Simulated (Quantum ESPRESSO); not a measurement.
# GeS: valence-band photoemission, part 12 of 13

What would valence photoemission of GeS look like, and what sets its shape?

From the literature, measured:
- Band energy, separation of the valence valley along Gamma-Y from the VBM (magnitude, approximate): 0.5 eV (ARPES, 27 eV photons; freshly cleaved single crystal; 93 K; read off the ARPES map at a single photon energy (27 eV); out-of-plane dispersion shifts the bands). “Unraveling electronic structure of GeS through ARPES and its correlation with anisotropic optical and transport behavior”, 2024, arxiv:2405.14817.

Quantum ESPRESSO 7.5; DFT, PBE, plane waves, ultrasoft GBRV pseudopotentials, scalar-relativistic (the session's first sound run).

So far. Step 11 (Other settings: self-consistent run: ecutwfc = 60 and …): Against step 2 (now cutoff 816.3 eV, other density grid and other solver), the free energy moves by -3.3 meV an atom and the gap on the k-mesh stays at 1.13 eV. Step 12 (Other settings: self-consistent run: mixing_beta = 0.2 …): Against step 2 (now other mixing), the free energy stays within 0.05 meV an atom, the gap on the k-mesh stays at 1.13 eV and the pressure goes from 2.36 GPa to 2.41 GPa. The two runs end at the same energy.

**13. Other settings: levels for the DOS: mixing_beta = 0.2 and mixing_mode = "local-TF"**

Level of this step: DFT, PBE, plane waves, ultrasoft GBRV pseudopotentials, scalar-relativistic; changed: mixing_beta = 0.2, mixing_mode = "local-TF" (Quantum ESPRESSO).

The levels for the density of states are solved on the fixed potential, without another SCF cycle.

The input, nscf.in:

```
&control
  calculation = 'nscf'
  prefix = 'pes'
  outdir = './tmp'
  pseudo_dir = './pp'
  verbosity = 'high'
/
&system
  ibrav = 0
  nat = 8
  ntyp = 2
  ecutwfc = 40.0
  ecutrho = 200.0
  occupations = 'smearing'
  nbnd = 60
  smearing = 'fd'
  degauss = 0.00147
/
&electrons
  conv_thr = 4.8e-08
  mixing_beta = 0.2
  electron_maxstep = 120
  mixing_mode = 'local-TF'
  diago_full_acc = .true.
  mixing_ndim = 4
/
ATOMIC_SPECIES
Ge 72.6300 ge_pbe_v1.4.uspp.F.UPF
S 32.0600 s_pbe_v1.4.uspp.F.UPF
CELL_PARAMETERS angstrom
 10.481000000 0.000000000 0.000000000
 0.000000000 3.646000000 0.000000000
 0.000000000 0.000000000 4.299000000
ATOMIC_POSITIONS crystal
Ge 0.877900000 0.750000000 0.872300000
Ge 0.622100000 0.250000000 0.372300000
Ge 0.377900000 0.750000000 0.627700000
Ge 0.122100000 0.250000000 0.127700000
S 0.150500000 0.750000000 0.497700000
S 0.349500000 0.250000000 0.997700000
S 0.650500000 0.750000000 0.002300000
S 0.849500000 0.250000000 0.502300000
K_POINTS automatic
4 10 8 0 0 0
```

Started as:

```bash
$ OMP_NUM_THREADS=1 mpirun -n 4 pw.x -nk 4 -in nscf.in > nscf.out
```

The program printed:

```text
[banner, memory and clock lines left out]
Program PWSCF v.7.5 starts

          URL

     Atomic positions and unit cell read from directory:
     ./tmp/pes.save/

     Message from routine setup:
     using ibrav=0 with symmetry is DISCOURAGED, use correct ibrav instead

     G-vector sticks info

     bravais-lattice index     =            0
     lattice parameter (alat)  =      19.8062  a.u.
     unit-cell volume          =    1108.6218 (a.u.)^3
     number of atoms/cell      =            8
     number of atomic types    =            2
     number of electrons       =        80.00
     number of Kohn-Sham states=           60
     kinetic-energy cutoff     =      40.0000  Ry
     charge density cutoff     =     200.0000  Ry
     Exchange-correlation=  SLA  PW   PBX  PBC
                           (   1   4   3   4   0   0   0)

     celldm(1)=  19.806220  celldm(2)=   0.000000  celldm(3)=   0.000000
     celldm(4)=   0.000000  celldm(5)=   0.000000  celldm(6)=   0.000000

     crystal axes: (cart. coord. in units of alat)
               a(1) = (   1.000000   0.000000   0.000000 )
               a(2) = (   0.000000   0.347868   0.000000 )
               a(3) = (   0.000000   0.000000   0.410171 )

     reciprocal axes: (cart. coord. in units 2 pi/alat)
               b(1) = (  1.000000  0.000000  0.000000 )
               b(2) = (  0.000000  2.874657  0.000000 )
               b(3) = (  0.000000  0.000000  2.438009 )

     PseudoPot. # 1 for Ge read from file:
     ./pp/ge_pbe_v1.4.uspp.F.UPF
     Pseudo is Ultrasoft + core correction, Zval = 14.0
     Generated by new atomic code, or converted to UPF format
     Using radial grid of  873 points,  6 beta functions with:
                l(1) =   0
                l(2) =   0
                l(3) =   1
                l(4) =   1
                l(5) =   2
                l(6) =   2
     Q(r) pseudized with  8 coefficients,  rinner =    1.400   1.400   1.400
                                                       1.400   1.400

     PseudoPot. # 2 for S  read from file:
     ./pp/s_pbe_v1.4.uspp.F.UPF
     Pseudo is Ultrasoft + core correction, Zval =  6.0
     Generated by new atomic code, or converted to UPF format
     Using radial grid of  907 points,  6 beta functions with:
                l(1) =   0
                l(2) =   0
                l(3) =   1
                l(4) =   1
                l(5) =   2
                l(6) =   2
     Q(r) pseudized with  8 coefficients,  rinner =    1.300   1.300   1.300
                                                       1.300   1.300

     atomic species   valence    mass     pseudopotential
     Ge               14.00    72.63000     Ge( 1.00)
     S                 6.00    32.06000     S ( 1.00)

      8 Sym. Ops., with inversion, found ( 6 have fractional translation)

                                    s                        frac. trans.

      isym =  1     identity

 cryst.   s( 1) = (     1          0          0      )
                  (     0          1          0      )
                  (     0          0          1      )

 cart.    s( 1) = (  1.0000000  0.0000000  0.0000000 )
                  (  0.0000000  1.0000000  0.0000000 )
                  (  0.0000000  0.0000000  1.0000000 )

      isym =  2     180 deg rotation - cart. axis [0,0,1]

 cryst.   s( 2) = (    -1          0          0      )    f =(  0.5000000 )
                  (     0         -1          0      )       (  0.0000000 )
                  (     0          0          1      )       ( -0.5000000 )

 cart.    s( 2) = ( -1.0000000  0.0000000  0.0000000 )    f =(  0.5000000 )
                  (  0.0000000 -1.0000000  0.0000000 )       (  0.0000000 )
                  (  0.0000000  0.0000000  1.0000000 )       ( -0.2050854 )

      isym =  3     180 deg rotation - cart. axis [0,1,0]

 cryst.   s( 3) = (    -1          0          0      )    f =(  0.0000000 )
                  (     0          1          0      )       ( -0.5000000 )
                  (     0          0         -1      )       (  0.0000000 )

 cart.    s( 3) = ( -1.0000000  0.0000000  0.0000000 )    f =(  0.0000000 )
                  (  0.0000000  1.0000000  0.0000000 )       ( -0.1739338 )
                  (  0.0000000  0.0000000 -1.0000000 )       (  0.0000000 )

      isym =  4     180 deg rotation - cart. axis [1,0,0]

 cryst.   s( 4) = (     1          0          0      )    f =(  0.5000000 )
                  (     0         -1          0      )       ( -0.5000000 )
                  (     0          0         -1      )       (  0.5000000 )

 cart.    s( 4) = (  1.0000000  0.0000000  0.0000000 )    f =(  0.5000000 )
                  (  0.0000000 -1.0000000  0.0000000 )       ( -0.1739338 )
                  (  0.0000000  0.0000000 -1.0000000 )       (  0.2050854 )

      isym =  5     inversion

 cryst.   s( 5) = (    -1          0          0      )
                  (     0         -1          0      )
                  (     0          0         -1      )

 cart.    s( 5) = ( -1.0000000  0.0000000  0.0000000 )
                  (  0.0000000 -1.0000000  0.0000000 )
                  (  0.0000000  0.0000000 -1.0000000 )

      isym =  6     inv. 180 deg rotation - cart. axis [0,0,1]

 cryst.   s( 6) = (     1          0          0      )    f =(  0.5000000 )
                  (     0          1          0      )       (  0.0000000 )
                  (     0          0         -1      )       (  0.5000000 )

 cart.    s( 6) = (  1.0000000  0.0000000  0.0000000 )    f =(  0.5000000 )
                  (  0.0000000  1.0000000  0.0000000 )       (  0.0000000 )
                  (  0.0000000  0.0000000 -1.0000000 )       (  0.2050854 )

      isym =  7     inv. 180 deg rotation - cart. axis [0,1,0]

 cryst.   s( 7) = (     1          0          0      )    f =(  0.0000000 )
                  (     0         -1          0      )       ( -0.5000000 )
                  (     0          0          1      )       (  0.0000000 )

 cart.    s( 7) = (  1.0000000  0.0000000  0.0000000 )    f =(  0.0000000 )
                  (  0.0000000 -1.0000000  0.0000000 )       ( -0.1739338 )
                  (  0.0000000  0.0000000  1.0000000 )       (  0.0000000 )

      isym =  8     inv. 180 deg rotation - cart. axis [1,0,0]

 cryst.   s( 8) = (    -1          0          0      )    f =(  0.5000000 )
                  (     0          1          0      )       ( -0.5000000 )
                  (     0          0          1      )       ( -0.5000000 )

 cart.    s( 8) = ( -1.0000000  0.0000000  0.0000000 )    f =(  0.5000000 )
                  (  0.0000000  1.0000000  0.0000000 )       ( -0.1739338 )
                  (  0.0000000  0.0000000  1.0000000 )       ( -0.2050854 )

[...]
0.0000   0.0000   0.0000   0.0000

          k = 0.0000 0.0000 0.3048 (  4701 PWs)   bands (ev):

   -16.8941 -16.8898 -16.8863 -16.8832 -16.8822 -16.8803 -16.8800 -16.8782
   -16.8566 -16.8560 -16.8530 -16.8504 -16.8499 -16.8492 -16.8354 -16.8327
[...]
15.6519  16.1596  16.9783  17.0278

     occupation numbers
[...]
0.0000   0.0000   0.0000   0.0000

          k = 0.0000 0.0000 0.6095 (  4722 PWs)   bands (ev):

[...]
15.9094  15.9756  17.3448  17.3754

     occupation numbers
[...]
0.0000   0.0000   0.0000   0.0000

          k = 0.0000 0.0000 0.9143 (  4710 PWs)   bands (ev):

[...]
16.2533  16.4204  17.2622  17.7665

     occupation numbers
[...]
0.0000   0.0000   0.0000   0.0000

          k = 0.0000 0.0000-1.2190 (  4716 PWs)   bands (ev):

[...]
16.8431  16.8431  16.9538  16.9538

     occupation numbers
[...]
0.0000   0.0000   0.0000   0.0000

          k = 0.0000 0.2875 0.0000 (  4748 PWs)   bands (ev):

[...]
15.2687  16.3706  16.9736  17.0352

     occupation numbers
[...]
0.0000   0.0000   0.0000   0.0000

          k = 0.0000 0.2875 0.3048 (  4721 PWs)   bands (ev):

[...]
15.3913  16.5154  16.9027  17.0315

     occupation numbers
[...]
0.0000   0.0000   0.0000   0.0000

          k = 0.0000 0.2875 0.6095 (  4709 PWs)   bands (ev):

[...]
15.9007  16.6269  16.9974  17.2853

     occupation numbers
[...]
0.0000   0.0000   0.0000   0.0000

          k = 0.0000 0.2875 0.9143 (  4735 PWs)   bands (ev):

[...]
occupation numbers
[...]
k = 0.0000 0.2875-1.2190 (  4722 PWs)   bands (ev):

[...]
occupation numbers
[...]
k = 0.0000 0.5749 0.0000 (  4742 PWs)   bands (ev):

[...]
occupation numbers
[...]
k = 0.0000 0.5749 0.3048 (  4734 PWs)   bands (ev):

[...]
occupation numbers
[...]
k = 0.0000 0.5749 0.6095 (  4729 PWs)   bands (ev):

[...]
occupation numbers
[...]
k = 0.0000 0.5749 0.9143 (  4737 PWs)   bands (ev):

[...]
occupation numbers
[...]
k = 0.0000 0.5749-1.2190 (  4718 PWs)   bands (ev):

[...]
occupation numbers
[...]
k = 0.0000 0.8624 0.0000 (  4726 PWs)   bands (ev):

[...]
occupation numbers
[...]
k = 0.0000 0.8624 0.3048 (  4743 PWs)   bands (ev):

[...]
k = 0.0000 0.8624 0.6095 (  4750 PWs)   bands (ev):

[...]
k = 0.0000 0.8624 0.9143 (  4743 PWs)   bands (ev):

[...]
k = 0.0000 0.8624-1.2190 (  4734 PWs)   bands (ev):

[...]
k = 0.0000 1.1499-1.2190 (  4748 PWs)   bands (ev):

[...]
k = 0.0000-1.4373 0.0000 (  4746 PWs)   bands (ev):

[...]
k = 0.0000-1.4373 0.3048 (  4728 PWs)   bands (ev):

[...]
k = 0.0000-1.4373 0.6095 (  4754 PWs)   bands (ev):

[...]
k = 0.0000-1.4373 0.9143 (  4756 PWs)   bands (ev):

[...]
k = 0.0000-1.4373-1.2190 (  4764 PWs)   bands (ev):

[...]
k = 0.2500 0.0000-1.2190 (  4740 PWs)   bands (ev):

[...]
k = 0.2500 0.2875-1.2190 (  4732 PWs)   bands (ev):

[...]
k = 0.2500 0.5749-1.2190 (  4736 PWs)   bands (ev):

[...]
k = 0.2500 0.8624 0.0000 (  4744 PWs)   bands (ev):

[...]
k = 0.2500 0.8624 0.3048 (  4743 PWs)   bands (ev):

[...]
k = 0.2500 0.8624 0.6095 (  4738 PWs)   bands (ev):

[...]
k = 0.2500 0.8624 0.9143 (  4752 PWs)   bands (ev):

[...]
k = 0.2500 0.8624-1.2190 (  4748 PWs)   bands (ev):

[...]
k = 0.2500 1.1499 0.0000 (  4746 PWs)   bands (ev):

[...]
k = 0.2500 1.1499 0.3048 (  4737 PWs)   bands (ev):

[...]
k = 0.2500 1.1499 0.6095 (  4742 PWs)   bands (ev):

[...]
k = 0.2500 1.1499 0.9143 (  4758 PWs)   bands (ev):

[...]
k = 0.2500 1.1499-1.2190 (  4750 PWs)   bands (ev):

[...]
k = 0.2500-1.4373 0.0000 (  4724 PWs)   bands (ev):

[...]
k = 0.2500-1.4373 0.3048 (  4742 PWs)   bands (ev):

[...]
k = 0.2500-1.4373 0.6095 (  4736 PWs)   bands (ev):

[...]
k = 0.2500-1.4373 0.9143 (  4756 PWs)   bands (ev):

[...]
k = 0.2500-1.4373-1.2190 (  4760 PWs)   bands (ev):

[...]
k =-0.5000 0.0000 0.0000 (  4744 PWs)   bands (ev):

[...]
k =-0.5000 0.0000 0.3048 (  4718 PWs)   bands (ev):

[...]
k =-0.5000 0.0000 0.6095 (  4712 PWs)   bands (ev):

[...]
k =-0.5000 0.0000 0.9143 (  4732 PWs)   bands (ev):

[...]
k =-0.5000 0.0000-1.2190 (  4724 PWs)   bands (ev):

[...]
k =-0.5000 0.2875 0.0000 (  4718 PWs)   bands (ev):

[...]
k =-0.5000 0.2875 0.3048 (  4706 PWs)   bands (ev):

[...]
k =-0.5000 0.2875 0.6095 (  4732 PWs)   bands (ev):

[...]
k =-0.5000 0.2875 0.9143 (  4720 PWs)   bands (ev):

[...]
occupation numbers
[...]
k =-0.5000 0.2875-1.2190 (  4744 PWs)   bands (ev):

[...]
occupation numbers
[...]
k =-0.5000 0.5749 0.0000 (  4740 PWs)   bands (ev):

[...]
occupation numbers
[...]
k =-0.5000 0.5749 0.3048 (  4736 PWs)   bands (ev):

[...]
occupation numbers
[...]
k =-0.5000 0.5749 0.6095 (  4736 PWs)   bands (ev):

[...]
occupation numbers
[...]
0.0000   0.0000   0.0000   0.0000

          k =-0.5000 0.5749 0.9143 (  4740 PWs)   bands (ev):

[...]
16.6695  16.6695  17.2369  17.2369

     occupation numbers
[...]
0.0000   0.0000   0.0000   0.0000

          k =-0.5000 0.5749-1.2190 (  4736 PWs)   bands (ev):

[...]
16.8290  16.8290  17.5609  17.5609

     occupation numbers
[...]
0.0000   0.0000   0.0000   0.0000

          k =-0.5000 0.8624 0.0000 (  4762 PWs)   bands (ev):

[...]
16.1917  16.1917  17.4884  17.4884

     occupation numbers
     1.0000   1.0000   1.0000   1.0000   1.0000   1.0000   1.0000   1.0000
     1.0000   1.0000   1.0000   1.0000   1.0000   1.0000   1.0000   1.0000
     1.0000   1.0000   1.0000   1.0000   1.0000   1.0000   1.0000   1.0000
     1.0000   1.0000   1.0000   1.0000   1.0000   1.0000   1.0000   1.0000
     1.0000   1.0000   1.0000   1.0000   1.0000   1.0000   1.0000   1.0000
     0.0000   0.0000   0.0000   0.0000   0.0000   0.0000   0.0000   0.0000
     0.0000   0.0000   0.0000   0.0000   0.0000   0.0000   0.0000   0.0000
     0.0000   0.0000   0.0000   0.0000

          k =-0.5000 0.8624 0.3048 (  4746 PWs)   bands (ev):

   -16.8884 -16.8884 -16.8862 -16.8862 -16.8797 -16.8797 -16.8767 -16.8767
   -16.8556 -16.8556 -16.8545 -16.8545
```

Wall time 2.1 min (4 MPI ranks of Arm Neoverse V1, shared host); 8.3 min of CPU time.

This step gave:

```
Fermi energy : 8.200 eV
```

(Continued in part 13 of 13.)

[Logs are printed without paths, hosts, clocks, repeated set-up lines and the standing remarks that a program may print on its own settings, such as how far it seeks lower states.]

[Hosts, paths, dates, database ids (printed as entryN), source tags and the programs' standing remarks are cut or masked in the printed files.]

[Maps of the electrostatic potential energy from the unnamed code leave out the sawtooth potential of an applied field or a dipole correction, so their vacuum need not be flat; work functions include it.]

[Peak lists hold at most the 14 tallest peaks of each spectrum; further lines can be left out.]
